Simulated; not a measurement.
# P_O in Al2O3 (R-3c): charge-transition levels and formation energies

Aim: at which Fermi levels does P_O in Al2O3 (R-3c) change its charge? The model is a cell of 80 host atoms with 1 O taken out and 1 P put in.

Program: an electronic-structure code. Level of theory: place-levels on PBEsol runs: charge-transition levels and formation energies with image-charge correction and potential alignment at the atomic sites; PAW set soft_1. Results are calculated unless marked as measured.

**Measured values to reproduce.**

For Al2O3, alpha (corundum) (high-purity reference sample), “Multi-petahertz electron interference in Cr:Al2O3 solid-state material” (2018, pmc:5906618) quotes earlier work: band gap (optical band gap of host from absorption) 8.7 eV [literature value quoted for a high-purity sample; optical absorption edge, temperature …].

This is a report of a sequence of runs, with most program output left out.

## 1. Set-up

The cell holds 80 atoms: 32 Al, 47 O and 1 P. Its edges and angles: a = 10.278 Å, b = 10.278 Å, c = 10.278 Å, α = 55.3°, β = 55.3°, γ = 55.3°. It derives from Al2O3 (space group R-3c). Nearest the centre at fractional (0.625, 0.278, 0.472): P49 at 0.00 Å, Al2 at 1.86 Å, Al41 at 1.86 Å, Al53 at 1.97 Å, Al54 at 1.97 Å, O16 at 2.53 Å, O80 at 2.53 Å, O58 at 2.62 Å.

The host's dielectric constants go in as inputs: (3.29, 3.29, 3.26) for the electrons alone, (9.66, 9.66, 11.75) with the ions, from a response run on this crystal (DFPT, PBEsol) at that run's own cell.

The cell's shortest repeat is 9.5 Å.

## 2. Charge states

Levels follow from differences of total energies between charge states, each relaxed by itself.

Random displacements of about 0.05 Å break the site symmetry at the start, so that the relaxation can reach a distorted minimum if there is one. Forces are taken at one point at (¼, ¼, ¼). The cell holds 1 electron more than the neutral one, with a uniform background that keeps it neutral on the whole.

The sampling was tested on the host first: at the k-points planned (1x1x1 shifted 0.25 0.25 0.25) its energy lies 0.004 eV an atom from the dense-mesh value, under the bound of 0.02 eV set for this test; that bounds the host's error, not the defect's.

One of the inputs; charge, spin and start change from state to state.

qm1.relax/input.yaml reads:

```yaml
crystal:
  lattice:
    - [4.77330533, 2.75586912, 8.67524507]
    - [-4.77330533, 2.75586912, 8.67524507]
    - [0.0, -5.51173823, 8.67524507]
  atoms:
    - { symbol: Al, position: [0.3239766, 0.3239766, 0.3239766] }
    - { symbol: Al, position: [0.4260234, 0.4260234, 0.4260234] }
[... 8 atom lines left out ...]
    - { symbol: Al, position: [0.3239766, 0.3239766, 0.8239766] }
[... 4 atom lines left out ...]
    - { symbol: O, position: [0.47208415, 0.125, 0.77791585] }
[... 1 atom line left out ...]
    - { symbol: O, position: [0.375, 0.22208415, 0.52791585] }
[... 1 atom line left out ...]
    - { symbol: O, position: [0.27791585, 0.47208415, 0.625] }
[... 5 atom lines left out ...]
    - { symbol: O, position: [0.47208415, 0.625, 0.27791585] }
[... 14 atom lines left out ...]
    - { symbol: Al, position: [0.8239766, 0.3239766, 0.3239766] }
[... 3 atom lines left out ...]
    - { symbol: O, position: [0.72208415, 0.02791585, 0.375] }
    - { symbol: O, position: [0.97208415, 0.125, 0.27791585] }
    - { symbol: O, position: [0.52791585, 0.375, 0.22208415] }
[... 1 atom line left out ...]
    - { symbol: P, position: [0.625, 0.27791585, 0.47208415] }
    - { symbol: O, position: [0.77791585, 0.47208415, 0.125] }
[... 2 atom lines left out ...]
    - { symbol: Al, position: [0.5739766, 0.0739766, 0.5739766] }
    - { symbol: Al, position: [0.6760234, 0.1760234, 0.6760234] }
[... 2 atom lines left out ...]
    - { symbol: O, position: [0.52791585, 0.375, 0.72208415] }
    - { symbol: O, position: [0.875, 0.22208415, 0.52791585] }
[... 3 atom lines left out ...]
    - { symbol: Al, position: [0.9260234, 0.9260234, 0.4260234] }
[... 2 atom lines left out ...]
    - { symbol: O, position: [0.72208415, 0.52791585, 0.375] }
[... 7 atom lines left out ...]
    - { symbol: Al, position: [0.5739766, 0.5739766, 0.5739766] }
[... 6 atom lines left out ...]
    - { symbol: O, position: [0.77791585, 0.97208415, 0.625] }
  host:
    repeats: [2, 2, 2]
    atoms:
      - { symbol: Al, position: [0.6479532, 0.6479532, 0.6479532] }
      - { symbol: Al, position: [0.8520468, 0.8520468, 0.8520468] }
      # ... 8 more atoms of the perfect host
total_charge: -1
basis:
  ecutwfc: 420
  xc_grid: 2
hamiltonian:
  xc: pbesol
  pseudopotentials: { kind: paw, paw: { folder: soft_1 }, xc_functional: pbe }
kpoints:
  mp_grid: { grid: [1, 1, 1], shift: [0.25, 0.25, 0.25] }
scf:
  occupations: { method: fixed }
  max_iter: 100
output:
  forces: true
  charged_corrections:
    epsilon: [3.29, 3.29, 3.26]
    static_epsilon: [9.66, 9.66, 11.75]
    defect_position: [0.625, 0.277916, 0.472084]
relax:
  f_tol: 0.02
  max_steps: 80
  random_displacement: { amplitude: 0.05, seed: 4403 }
checkpoint:
  write: "../qm1.relax.run"
  compress: false
  write_wavefunctions: true
  write_every: 100000
```

Started as:

```console
$ dft run input.yaml --threads 4 --pin off --max-ram 7536MiB --backend cpu --events-out ev --progress --plain --runs-dir out
```

Defect states can disperse in a cell of this size, so the energy is taken again at a 2×2×2 shifted mesh, on the relaxed structure.

The run of this state that the levels use, under PBEsol:

qm1.point/input.yaml reads:

```yaml
crystal:
  checkpoint: "../qm1.relax.run"
  host: checkpoint
total_charge: -1
basis:
  ecutwfc: 420
  xc_grid: 2
hamiltonian:
  xc: pbesol
  pseudopotentials: { kind: paw, paw: { folder: soft_1 }, xc_functional: pbe }
kpoints:
  mp_grid: { grid: [2, 2, 2], shift: [0.5, 0.5, 0.5] }
scf:
  occupations: { method: fermi_dirac, width: 0.01 }
  max_iter: 100
output:
  forces: true
  eigenvalues: true
  charged_corrections:
    epsilon: [3.29, 3.29, 3.26]
    static_epsilon: [9.66, 9.66, 11.75]
    defect_position: [0.625, 0.277916, 0.472084]
  eigenstates: { localisation: true }
  populations: true
  band_densities: [{ bands: [v1, v1] }, { bands: [c1, c1] }]
  write_density: true
  write_potential: true
  volumetric_format: npy
  elf: true
checkpoint:
  read: "../qm1.relax.run"
  write: "../qm1.point.run"
  compress: false
  write_wavefunctions: false
  write_every: 100000
```

Relaxations under PBEsol at one point at (¼, ¼, ¼); times on 4 threads of Arm Neoverse N1, shared host:

| charge | moment (μB) | occupations | outcome | steps | largest displacement against the far atoms (Å) | time |
| --- | --- | --- | --- | --- | --- | --- |
| −1 | 0 | fixed | converged | 7 | 0.30 | 97 s |
| 0 | 1 | fixed | converged | 6 | 0.34 | 3 min |
| +1 | 0 | fixed | converged | 13 | 0.60 | 3.1 min |
| +1 | 2 | fixed | converged | 7 | 0.38 | 3.5 min |

Single points under PBEsol at a 2×2×2 shifted mesh; times on 4 threads of Arm Neoverse N1, shared host:

| charge | moment (μB) | occupations | outcome | time |
| --- | --- | --- | --- | --- |
| −1 | 0 | fermi-dirac | converged | 1.8 min |
| 0 | 1 | fermi-dirac | converged | 3.9 min |
| +1 | 0 | fermi-dirac | converged | 1.9 min |
| +1 | 2 | fermi-dirac | converged | 4.1 min |

Distances (Å) from P49 to the nearest atoms after relaxation with PBEsol:

| charge | moment (μB) | 1. | 2. | 3. | 4. | 5. | 6. |
| --- | --- | --- | --- | --- | --- | --- | --- |
| −1 | 0 | Al 2.09 | Al 2.09 | Al 2.17 | Al 2.17 | O 2.75 | O 2.75 |
| 0 | 1 | Al 2.11 | Al 2.11 | Al 2.23 | Al 2.24 | O 2.73 | O 2.73 |
| +1 | 0 | O 1.85 | Al 2.12 | Al 2.17 | Al 2.20 | Al 2.35 | O 2.62 |
| +1 | 2 | Al 2.13 | Al 2.13 | Al 2.32 | Al 2.33 | O 2.65 | O 2.65 |

## 3. place-levels, PBEsol

A charged cell interacts with its images and the background, and its potential has another zero than the host's. place-levels removes the first by a point-charge model, screened by the static dielectric constant since the ions have relaxed around the charge, and the second by comparing potentials at atoms far from the defect.

The host is a run of the defect-free crystal in the same cutoffs, grids and k-points, so that basis and sampling errors cancel in part in the differences. The host is run in a cell of 10 atoms on a matching mesh. Its band edges are searched through the zone by a band path, so the gap is smaller than, or equal to, that on the mesh. Chemical potentials are energies per atom of O (O2 molecule) and P (black phosphorus), run with the same functional and cutoff.

levels.point.yaml reads:

```yaml
host:
  run: host.point.run
states: [qm1.point.run, q0_M1.point.run, qp1.point.run, qp1_M2.point.run]
geometry_from:
  qm1.point.run: qm1.relax.run
  q0_M1.point.run: q0_M1.relax.run
  qp1.point.run: qp1.relax.run
  qp1_M2.point.run: qp1_M2.relax.run
  host.point.run: host.relax.run
chemical_potentials:
  O:
    energy: -558.291301
    dataset: <sha256 of the dataset>
  P:
    energy: -740.035429
    dataset: "<sha256 of the dataset>"
epsilon: [3.29, 3.29, 3.26]
static_epsilon: [9.66, 9.66, 11.75]
vertical:
  - { from: qm1.point.run, to: qm1.point_neutral.run }
  - { from: qp1.point.run, to: qp1.point_neutral.run }
  - { from: qp1_M2.point.run, to: qp1_M2.point_neutral.run }
```

Started as:

```console
$ dft place-levels levels.point.yaml -- --threads 4 --pin off --max-ram 7536MiB
```

The job ended after 0.7 s (4 threads of Arm Neoverse N1, shared host).

Levels between the charges placed, in eV above the valence top:

|  | gap (eV) | (+1/0) | (0/−1) |
| --- | --- | --- | --- |
| PBEsol | 6.04 | 2.62 | 3.28 |

Corrections by state:

| charge | moment (μB) | image terms and alignment (eV) | band filling (eV) | ε used | over the lowest of its charge, as the program ranks them, band filling apart (eV) |
| --- | --- | --- | --- | --- | --- |
| +1 | 0.0 | 0.321 | - | principal values (9.66, 9.66, 11.75) | 0.000 |
| 0 | 1.0 | 0.000 | - | - | 0.000 |
| −1 | 0.0 | 0.080 | - | principal values (9.66, 9.66, 11.75) | 0.000 |
| +1 | 2.0 | 0.365 | - | principal values (9.66, 9.66, 11.75) | 0.655 |

The charged structures listed were also run neutral, and place-levels reads from each pair, by the potential or the spins, how wide the charge is by which they differ; that can be the carrier of either run.

| charge | rms radius (Å) | spread where it is widest against the cell (Å) | wide from (Å) | reading |
| --- | --- | --- | --- | --- |
| +1 | 1.9 | 1.43 | 1.36 | wide |
| −1 | 1.5 | 0.92 | 1.36 | narrow |

The neutral runs of these pairs need not share the spin of the lowest neutral state, and very wide values only mean spread over the cell.

From the program's caveats on the states, each cut to its opening words:

- charge +1: it parts from the run at its places by a charge that spreads by about 1.4 Å along one vector (1.4 Å or more is wide), by its potential at epsilon [3.29, 3.29, [...]
- charge +1: its alignment with the host at atomic sites is doubtful: the mean over the far sites moves by +0.0573 eV from their farther parts to their nearer, more than [...]
- charge +1: its displacements don't fall off away from the defect: farther atoms stand 0.035 Å off the host's places
- charge −1: its displacements don't fall off away from the defect: farther atoms stand 0.019 Å off the host's places
- charge +1 (2 μB): its displacements don't fall off away from the defect: farther atoms stand 0.018 Å off the host's places

The host's formation energy from the elements is -3.093 eV per atom; it sets how far the chemical potentials can move.

Limit set by the element alone; other compounds of these elements are not counted. Chemical potentials from the elements' reference states: Al 0.00 eV, O -5.15 eV, P 0.00 eV. Formation energies (Al-rich), with the Fermi level at the valence top and at the conduction bottom (gap 6.04 eV):

| charge | at valence top (eV) | at conduction bottom (eV) | correction included (eV) |
| --- | --- | --- | --- |
| +1 | 2.89 | 8.93 | 0.32 |
| 0 | 5.51 | 5.51 | 0.00 |
| −1 | 8.79 | 2.75 | 0.08 |

| Fermi level (eV) | lowest formation energy (eV) |
| --- | --- |
| 0.00 | 2.89 |
| 0.55 | 3.44 |
| 1.10 | 3.99 |
| 1.65 | 4.53 |
| 2.19 | 5.08 |
| 2.74 | 5.51 |
| 3.30 | 5.50 |
| 3.84 | 4.95 |
| 4.39 | 4.40 |
| 4.94 | 3.85 |
| 5.49 | 3.30 |
| 6.04 | 2.75 |

Limit set by the element alone; other compounds of these elements are not counted. Chemical potentials from the elements' reference states: O 0.00 eV, Al -7.73 eV, P 0.00 eV. Formation energies (O-rich), with the Fermi level at the valence top and at the conduction bottom (gap 6.04 eV):

| charge | at valence top (eV) | at conduction bottom (eV) | correction included (eV) |
| --- | --- | --- | --- |
| +1 | 8.04 | 14.08 | 0.32 |
| 0 | 10.67 | 10.67 | 0.00 |
| −1 | 13.95 | 7.91 | 0.08 |

```
Fermi level (eV)  lowest formation energy (eV)
            0.00                          8.04
            0.55                          8.59
            1.10                          9.14
            1.65                          9.69
            2.19                         10.24
            2.74                         10.67
            3.30                         10.65
            3.84                         10.10
            4.39                          9.55
            4.94                          9.00
            5.49                          8.46
            6.04                          7.91
```

## 4. Effect of the sampling

The relaxations' own energies give the levels at their sampling, for comparison.

levels.relax_mesh.yaml reads:

```yaml
host:
  run: host.relax.run
states: [qm1.relax.run, q0_M1.relax.run, qp1.relax.run, qp1_M2.relax.run]
chemical_potentials:
  O:
    energy: -558.291301
    dataset: <sha256 of the dataset>
  P:
    energy: -740.035429
    dataset: "<sha256 of the dataset>"
```

Started as:

```console
$ dft place-levels levels.relax_mesh.yaml -- --threads 4 --pin off --max-ram 7536MiB
```

The job ended after 0.21 s (4 threads).

Levels between neighbouring charges, in eV above the valence top:

|  | gap (eV) | (+1/0) | (0/−1) |
| --- | --- | --- | --- |
| one point at (¼, ¼, ¼) | 6.04 | 2.64 | 3.29 |
| a 2×2×2 shifted mesh | 6.04 | 2.62 | 3.28 |

Going from one point at (¼, ¼, ¼) to a 2×2×2 shifted mesh moves the levels that carry no band-filling term by up to 0.02 eV and formation energies against the elements by up to 0.02 eV.

## 5. Summary of results

| Property | Result |
| --- | --- |
| gap of the host | 6.04 eV (PBEsol) |
| level (plus 1/0) | 2.62 eV above the valence top |
| level (0/minus 1) | 3.28 eV above the valence top |
| lowest of the charges placed, just above the valence top (0.02 eV) | +1 |
| lowest of the charges placed, just below the conduction bottom (0.02 eV) | −1 |
| lowest formation energy at mid-gap of the charges run, Al-rich | 5.51 eV |
| lowest formation energy at mid-gap of the charges run, O-rich | 10.67 eV |

Of the charges placed (−1, 0 and +1), the lowest changes at 2.62 eV (+1/0) and 3.28 eV (0/−1) above the valence top, in a gap of 6.04 eV. Charges above +1 and below −1 were not placed, so these runs say nothing of levels that involve them. States placed: +1 at 0 μB and 2 μB; 0 at 1 μB; −1 at 0 μB. Other spin states or structures, where not listed, weren't placed. P is taken at its element; compounds, which aren't counted here, bound the chemical potentials and would shift these formation energies. Going from one point at (¼, ¼, ¼) to a 2×2×2 shifted mesh moves the levels that carry no band-filling term by up to 0.02 eV and formation energies against the elements by up to 0.02 eV. The program doubts the alignment of potentials for at least one state, a sign that the cell is small. Limits: PBEsol makes the gap too small and tends to spread out bound carriers; where a gas molecule sets a chemical potential or the host's formation energy, its binding is uncorrected.

Comparison with the measured values:

| quantity | measured | PBEsol |
| --- | --- | --- |
| band gap (least gap of the host; the measured gap is an optical one, which needn't be the least gap) (eV) | 8.7 | 6.04 (-2.66 eV) |

Measured values from pmc:5906618 (2018).

Verdict: The band gap is off by -2.66 eV: a clear miss. Local and semilocal functionals usually give gaps below the measured ones. An optical gap can lie under the band gap by the exciton's binding. Zero-point and thermal motion shift the measured gap.

[Logs are printed without paths, hosts, clocks, repeated set-up lines and the standing remarks that a program may print on its own settings, such as how far it seeks lower states.]

[Hosts, paths, dates, database ids (printed as entryN), source tags and the programs' standing remarks are cut or masked in the printed files.]

[Where a table of states has a column of steps, it counts the stored structures, which are thinned; the runs took as many ionic steps or more.]

[A defect's name tells the site on which it was built; relaxed atoms can leave that site.]

[For some hosts the program warned that the k-mesh of the response run may be too coarse for force constants and the static dielectric constant; such warnings are not shown here.]
